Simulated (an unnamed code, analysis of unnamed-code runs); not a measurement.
# Charge state 0 of H_i (bond centre, by Br) in LiBr (Fm-3m), part 2 of 2

One charge state (0) of a hydrogen interstitial in LiBr (Fm-3m), run in a cell of 54 host atoms with 1 H put in.

unnamed code; plane-wave PAW DFT, PBE; relaxation and single points of a defect supercell.

So far: The starting structure; Relaxing the atoms, PBE.

### Step 3. Levels and charges at this geometry

Level of this step: plane-wave PAW DFT, PBE; single point of a neutral defect supercell on the structure relaxed with PBE (unnamed code).

Defect states can disperse in a cell of this size, so the energy is taken again at a 2×2×2 shifted mesh, on the relaxed structure. This run also reports how far each state near the gap is spread, and the spin density at the nuclei.

The sampling is now a 2×2×2 shifted mesh.

q0_M1.point/input.yaml

```yaml
crystal:
  checkpoint: "../q0_M1.relax_smeared.run"
  host: checkpoint
basis:
  ecutwfc: 420
  xc_grid: 2
hamiltonian:
  xc: pbe
kpoints:
  mp_grid: { grid: [2, 2, 2], shift: [0.5, 0.5, 0.5] }
magnetization:
  spin_polarized: true
  initial_magnetization: 1
  spin_locking: { lock_magnetization: hard }
scf:
  occupations: { method: fermi_dirac, width: 0.01 }
  max_iter: 100
output:
  forces: true
  eigenvalues: true
  charged_corrections:
    epsilon: 3.56
    static_epsilon: 12.63
    defect_position: [0.416667, 0.583333, 0.583333]
  eigenstates: { localisation: true }
  populations: true
  efg: {}
  band_densities: [{ bands: [v1, v1] }, { bands: [c1, c1] }]
  write_density: true
  write_potential: true
  volumetric_format: npy
checkpoint:
  read: "../q0_M1.relax_smeared.run"
  write: "../q0_M1.point.run"
  compress: false
  write_wavefunctions: false
  write_every: 100000
```

Run with:

```
$ dft run input.yaml --threads 4 --pin off --max-ram 7536MiB --backend cpu --events-out ev --progress --plain --runs-dir out
```

Numbers of over 12 decimals in the logs are rounded to 6 here.

The log of the run:

```text
[...]
crystal.checkpoint: the structure is that of <dir>, a `relax` run, at its step 20: its result, under pbe at a charge of 0 e; 55 atoms read, 0 with a starting moment; crystal.structure_sha256 for this input is
[...]
Crystal: 55 atoms, lattice volume = 1128.480 Å³
Basis set: ecut = 420 eV, 22123 PW (Γ), exchange–correlation on 160×160×160 points (8 copies of the dense FFT grid, shifted against one another)
Bands: 191, of which v1, the nominal top of the filled ones, is band 136 counted from 1 (135 counted from 0)
Symmetry: 1 space group operations
[...]
k-points: 4 of 8 (time reversal used)
[...]
Stability of the state it starts from, as read at its close in the collinear treatment: not read negative (Ritz values of 1 − χ₀K, real part plus size of imaginary part, from 0.90 to 0.97, by its mixing steps under no symmetry); [...]
Starting moments: Σ|m| = 1 μB on 55 of 55 sites; this step starts from the density that it was given
[...]
SCF iter   1: F=—  HF=-80769.194572 eV  |F-HF|=—  |Δ(HF+E_count)|=         —  Δρ=8.17e-4 (↑7.35e-4 ↓8.17e-4)  dr2=5.05e-2  dr2_m=2.03e-4  M=1.000 μB ∫|m|=1.072 μB  β_m=0.30  ethr=1.15e-5  ⟨swp⟩=13.6  Hψ=16800  notcnv=0  defer=102
eigensolver tolerance schedule calibrated: the retry pair's looser diagonalisation under-reported the residual by θ = 0.39 (0.16/decade); [...]
[...]
SCF iter   2: F=—  HF=-80769.185531 eV  |F-HF|=—  |Δ(HF+E_count)|=   9.04e-3  Δρ=5.22e-4 (↑4.62e-4 ↓5.22e-4)  dr2=2.06e-2  dr2_m=1.03e-4  M=1.000 μB ∫|m|=1.072 μB  β_m=0.56  ethr=7.42e-6  ⟨swp⟩=3.0  Hψ=2553  notcnv=0  defer=282
[...]
SCF iter   6: F=-80769.182457 eV  HF=-80769.182457 eV  |F-HF|=5.80e-8  |Δ(HF+E_count)|=   6.46e-7  Δρ=7.97e-7 (↑7.71e-7 ↓7.97e-7)  dr2=3.13e-8  dr2_m=5.26e-10  M=1.000 μB ∫|m|=1.071 μB  ethr=1.47e-11  ⟨swp⟩=26.1  Hψ=14559  notcnv=0
SCF 1 converged in 6 iterations: F = -80769.182457 eV  dr2 = 3.13e-8
[...]
SCF converged after 6 iterations
[...]
Magnetization: 1.0000 μB (136.0000 up, 135.0000 down)
Absolute magnetization: 1.0665 μB (∫|ρ↑−ρ↓|, with the PAW one-centre terms)
[...]
Per-site moments (μB) at R_I (Å): [(9.395798794249614e-7, 1.133232), (-4.250289085604947e-5, 1.134596), (3.4959291821489086e-8, 1.133890), [... 52 left out ...]
Free energy (F): -80769.182457 eV
[...]
Internal energy: -80769.182457 eV  (E = F + TS)
E sigma→0 (E₀):  -80769.182457 eV
Fermi energy:    4.446490 (↑ 5.469813, ↓ 3.616886) eV
[...]
--- Forces (eV/Å), atoms counted from 1 ---
  atom   1  Li    -0.00129373    -0.00051424     0.00097787
  atom   2  Br     0.00116043     0.00071334    -0.00733792
  [... 13 atoms left out ...]
  atom  16  Br     0.00112108    -0.00612459     0.00031105
  [... 11 atoms left out ...]
  atom  28  Br    -0.02360287    -0.02255670     0.02374751
  atom  29  Li     0.00984130     0.01217355     0.01316030
  atom  30  Br     0.02750286     0.02332021     0.02672499
  [... 2 atoms left out ...]
  atom  33  Li     0.00296994     0.00343456    -0.00314749
  atom  34  Br     0.00098088    -0.00103241     0.00461700
  atom  35  Li    -0.01207831     0.00950015    -0.01058810
  [... 11 atoms left out ...]
  atom  47  Li     0.00988363    -0.01229980    -0.01108440
  [... 3 atoms left out ...]
  atom  51  Li     0.00351257     0.00243839    -0.00350851
  [... 3 atoms left out ...]
  atom  55  H      0.00092797     0.00013418     0.00168402
  max |Σ_I F_I| component: 8.20e-6 eV/Å
--- PAW observables at the nuclei: V_zz in 10²¹ V/m², potentials from the cell's mean, atoms counted from 1 ---
  [... 30 lines on atoms farther from the defect left out ...]
  atom  16  Br V_zz =    +0.330229   η = 0.2454   by run symmetry: allowed
            electrostatic potential = -4905.363798 V   contact ρ = 293236.480282 e/Å³   contact ρ_s (e/Å³): all electrons -0.001868, valence -0.001802
  [... 22 lines on atoms farther from the defect left out ...]
  atom  28  Br V_zz =    +3.135459   η = 0.0079   by run symmetry: allowed
[...]
atom  29  Li V_zz =    -0.014703   η = 0.0782   by run symmetry: allowed
[...]
atom  30  Br V_zz =    +2.916880   η = 0.0049   by run symmetry: allowed
[...]
atom  33  Li V_zz =    -0.007938   η = 0.2081   by run symmetry: allowed
[...]
atom  34  Br V_zz =    +0.315645   η = 0.3567   by run symmetry: allowed
[...]
atom  35  Li V_zz =    -0.011851   η = 0.1588   by run symmetry: allowed
[...]
atom  47  Li V_zz =    -0.010191   η = 0.1341   by run symmetry: allowed
[...]
atom  51  Li V_zz =    -0.008400   η = 0.1880   by run symmetry: allowed
[...]
atom  55  H  V_zz =    +0.015212   η = 0.6876   by run symmetry: allowed
[...]
--- Band table (eV; the first three rows and the last of 8) ---
[...]
[... further k-points left out ...]
--- Löwdin populations: 55 sites ---
  site symbol       q [e]    m [muB]
     0     Li      2.3772     0.0002
     1     Br      7.5569    -0.0001
  [... 13 atoms left out ...]
    15     Br      7.5569    -0.0001
  [... 11 atoms left out ...]
    27     Br      7.5182     0.0682
    28     Li      2.3666    -0.0015
    29     Br      7.5207     0.0638
  [... 2 atoms left out ...]
    32     Li      2.3797     0.0007
    33     Br      7.5570    -0.0001
    34     Li      2.3671    -0.0016
  [... 11 atoms left out ...]
    46     Li      2.3675    -0.0016
  [... 3 atoms left out ...]
    50     Li      2.3799     0.0009
  [... 3 atoms left out ...]
    54      H      1.1780     0.6824
  spilling = 0.006529 (of n_electrons = 271.000000)
--- Band densities, each state counted as filled ---
  window                                       electrons  max residual (eV)  cut levels
  bands: [v1, v1]                    1.000000 + 1.000000             2.5e-4           0
  bands: [c1, c1]                    1.000000 + 1.000000             4.6e-4           0
```

It took 1.9 min on 4 threads of Arm Neoverse V2, shared host; peak memory 4.3 GiB.

The column dr2 measures how far the density is from self-consistency, as an energy; F and HF (Harris–Foulkes) agree once it is small.

Under PBE at a 2×2×2 shifted mesh the largest force component on this structure is 0.03 eV/Å.

From eigenstates.tsv, first k-point; energies on the run's zero. The participation number counts the atoms that a state is spread over, of 55; bands count from 0.

| spin | band | energy (eV) | occupation | participation | largest share on | share |
| --- | --- | --- | --- | --- | --- | --- |
| down | 129 | 1.842 | 1.00 | 27.0 | Br4 | 0.08 |
| down | 130 | 1.850 | 1.00 | 27.0 | Br8 | 0.05 |
| down | 131 | 1.887 | 1.00 | 31.6 | Br26 | 0.04 |
| down | 132 | 1.887 | 1.00 | 31.6 | Br48 | 0.05 |
| down | 133 | 2.004 | 1.00 | 32.2 | Br32 | 0.04 |
| down | 134 | 2.004 | 1.00 | 32.3 | Br54 | 0.04 |
| down | 135 | 5.215 | 0.00 | 3.6 | H55 | 0.50 |
| down | 136 | 7.278 | 0.00 | 51.7 | Li1 | 0.03 |
| down | 137 | 7.758 | 0.00 | 52.3 | Li43 | 0.03 |
| down | 138 | 7.998 | 0.00 | 52.1 | Li49 | 0.03 |
| down | 139 | 8.099 | 0.00 | 52.8 | Br28 | 0.03 |
| up | 130 | 1.845 | 1.00 | 26.9 | Br8 | 0.05 |
| up | 131 | 1.881 | 1.00 | 30.7 | Br40 | 0.05 |
| up | 132 | 1.881 | 1.00 | 30.6 | Br48 | 0.05 |
| up | 133 | 1.997 | 1.00 | 31.9 | Br4 | 0.04 |
| up | 134 | 1.997 | 1.00 | 31.9 | Br34 | 0.04 |
| up | 135 | 3.528 | 1.00 | 4.4 | H55 | 0.42 |
| up | 136 | 7.261 | 0.00 | 51.9 | Li1 | 0.03 |
| up | 137 | 7.749 | 0.00 | 52.7 | Li43 | 0.03 |
| up | 138 | 7.990 | 0.00 | 52.6 | Li49 | 0.03 |
| up | 139 | 8.093 | 0.00 | 52.8 | Br28 | 0.03 |
| up | 140 | 8.093 | 0.00 | 52.9 | Li29 | 0.02 |

Under PBE at the first k-point of a 2×2×2 shifted mesh, the highest filled state is spin up, spread over 4 of 55 atoms, and the lowest empty one, 1.69 eV above it, is spin down, spread over 4 of 55 atoms.

Löwdin populations of the atoms near the centre, and their excess over far atoms of the same element, which can also hold differences between inequivalent host sites (the log counts sites from 0):

| atom | distance from the centre (Å) | electrons | excess |
| --- | --- | --- | --- |
| Li35 | 1.36 | 2.367 | -0.011 |
| Br28 | 1.45 | 7.518 | -0.038 |
| H55 | 1.93 | 1.178 | - |
| Li29 | 3.03 | 2.367 | -0.012 |
| Li47 | 3.04 | 2.367 | -0.011 |
| Br34 | 3.09 | 7.557 | 0.000 |
| Br16 | 3.09 | 7.557 | 0.000 |
| Li51 | 3.12 | 2.380 | 0.001 |

The largest moments in the atoms' spheres: H55 0.55, Br12 0.06, Br24 0.06, Br28 0.06, Br30 0.05, Br54 0.00 μB.

Isotropic hyperfine couplings from the contact spin densities (Fermi contact term with core polarisation, no dipolar part), the largest:

| atom | isotope | distance from the centre (Å) | contact spin density (e/Å³) | A (MHz) |
| --- | --- | --- | --- | --- |
| H55 | 1H | 1.93 | 1.74 | 1153.2 |
| Br12 | 79Br | 3.17 | 1.49 | 248.9 |
| Br24 | 79Br | 4.23 | 1.43 | 238.9 |
| Br28 | 79Br | 1.45 | 1.40 | 233.3 |
| Br30 | 79Br | 3.14 | 1.30 | 216.1 |
| Br54 | 79Br | 5.68 | 0.0888 | 14.8 |
| Br44 | 79Br | 4.97 | 0.0862 | 14.3 |
| Br32 | 79Br | 4.16 | 0.0829 | 13.8 |
| Br48 | 79Br | 6.29 | 0.0783 | 13.0 |
| Br36 | 79Br | 5.67 | 0.0739 | 12.3 |

Spin density in the bc plane at fractional x = 0.417, through the centre, with atoms of H within 0.45 Å of it.

Ten even steps from '0' (0.00 e/Å³) to '9' (0.63 e/Å³), each cell a mean:
```
000000000000000000000000000000000
000000000000000000000000000000000
000000000000000000000000000000000
000000000000000000000000000000000
000000000001231000000000000000000
000000000001498200000000000000000
000000000000158410000000000000000
000000000000001110000000000000000
000000000000000000000000000000000
000000000000000000000000000000000
000000000000000000000000000000000
000000000000000000000000000000000
000000000000000000000000000000000
000000000000000000000000000000000
000000000000000000000000000000000
000000000000000000000000000000000
000000000000000000000000000000000
000000000000000000000000000000000
000000000000000000000000000000000
000000000000000000000000000000000
000000000000000000000000000000000
000000000000000000000000000000000
000000000000000000000000000000000
000000000000000000000000000000000
```
Columns run along b (11.7 Å), rows up along c (11.7 Å). Atoms in or near the plane, at fractional coordinates: H at (0.42, 0.75).

Valence density in the bc plane at fractional x = 0.417, through the centre, with atoms of H within 0.45 Å of it. It is the smooth field of the valence electrons, not physical close to the nuclei.

Ten even steps from '0' (0.24 × 1e-1 e/Å³) to '9' (9.15 × 1e-1 e/Å³), each cell a mean:
```
000111100000001111000000011110000
001245421000002354310000124542100
001368863100001479742000025897410
000147985210001258963100013799631
000013554211232124553100001357631
000000122111498211221100000012221
000000000000158410000000000000000
000000000000012210000000000000000
000111100000001111000000011110000
001245431000001233210000124542100
000258974100002467631000025897410
000137997310001369963100013799631
000013576310000136763100001357631
000000122210000001332100000012221
000000000000000000011000000000000
000000000000000000000000000000000
000111100000001111000000011110000
001245421000012454310000124542100
000258974100002589741000025897410
000137997310001379963100013799631
000013576310000135763100001357631
000000123210000001232100000012321
000000000000000000000000000000000
000000000000000000000000000000000
```
Columns run along b (11.7 Å), rows up along c (11.7 Å). Atoms in or near the plane, at fractional coordinates: H at (0.42, 0.75).

Electrostatic potential energy in the bc plane at fractional x = 0.417, through the centre, with atoms of H within 0.45 Å of it. With pseudopotentials it is smooth inside the atoms' cores, unlike the true potential.

Ten even steps from '0' (-14 eV) to '9' (8 eV), each cell a mean:
```
788999988656889999887668899998866
788876788777788766788777887678887
888851157888888731368888886103788
999973026899999851047999997300489
999998657899878987567999999853579
999999888899602799888999999988889
999999988889840589888899999998888
899999987778898899877789999998777
788999988666889999876668899998876
778876688877788878887777887668887
888861037888888743578888886103788
999973004899999740058999997300489
999998535799999975357999999853579
999999888899999998778999999988889
999999988889999999888899999998888
899999987778999999877789999998777
788999988666889999887678899998866
778876788877788767888777887678887
888861137888888611378888886103788
999973004899999730048999997300479
999998535799999985357999999853579
999999888899999998888999999988889
999999988889999999888899999998888
899999987778999999877789999998777
```
Columns run along b (11.7 Å; values clipped at the 3rd and 97th percentile), rows up along c (11.7 Å). Atoms in or near the plane, at fractional coordinates: H at (0.42, 0.75).

From the caveats of place-levels on the PBE run of this state at a 2×2×2 shifted mesh, each cut to its opening words:

- charge 0 (1 μB): its alignment with the host at atomic sites is doubtful: the cell is too small to show whether the defect's potential has decayed: take a larger one

### Step 4. What came out

| Property | Result |
| --- | --- |
| charge | 0 |
| total moment | 1.00 μB, locked in the input |
| energy gained in the first finished relaxation of this state as set up | 1.98 eV, from the start as set up |
| largest displacement from the places given at the start | 1.92 Å |
| neighbours of H55 | Li 2.31, Li 2.35, Li 2.36, Li 2.39, Br 2.49, Br 2.50, Br 2.51, Br 2.53 Å |
| highest filled state at the first k-point | spin up, spread over 4 of 55 atoms |
| lowest empty state at the first k-point | 1.69 eV above it, spin down, spread over 4 of 55 atoms |
| largest moment in an atom's sphere | 0.55 μB on H55 |
| largest contact hyperfine coupling | 1153 MHz (1H, H55) |

What this shows: At charge 0 the cell relaxes by 1.98 eV from its start (a figure that depends in part on that start) in its first finished relaxation; after the last one (PBE) atoms stand up to 1.92 Å from the places given at the start; at the first k-point the highest filled state is spread over 4 of 55 atoms and the lowest empty one lies 1.69 eV above it. place-levels (PBE) holds charge 0 at 1 μB, and puts (+1/0) at 3.01 eV above the valence top, with a gap of 4.91 eV. The energy fell by 1.981 eV from the randomly displaced start; against the sites as typed, H55 ends farthest off, by 1.92 Å, once the mean shift is taken out. H55 ends 1.93 Å from where it was put, so the defect's name tells the start alone. What this leaves open: PBE makes the gap too small and tends to spread out bound carriers.

[Logs are printed without paths, hosts, clocks, repeated set-up lines and the standing remarks that a program may print on its own settings, such as how far it seeks lower states.]

[Hosts, paths, dates, database ids (printed as entryN), source tags and the programs' standing remarks are cut or masked in the printed files.]

[A defect's name tells the site on which it was built; relaxed atoms can leave that site.]

[For some hosts the program warned that the k-mesh of the response run may be too coarse for force constants and the static dielectric constant; such warnings are not shown here.]
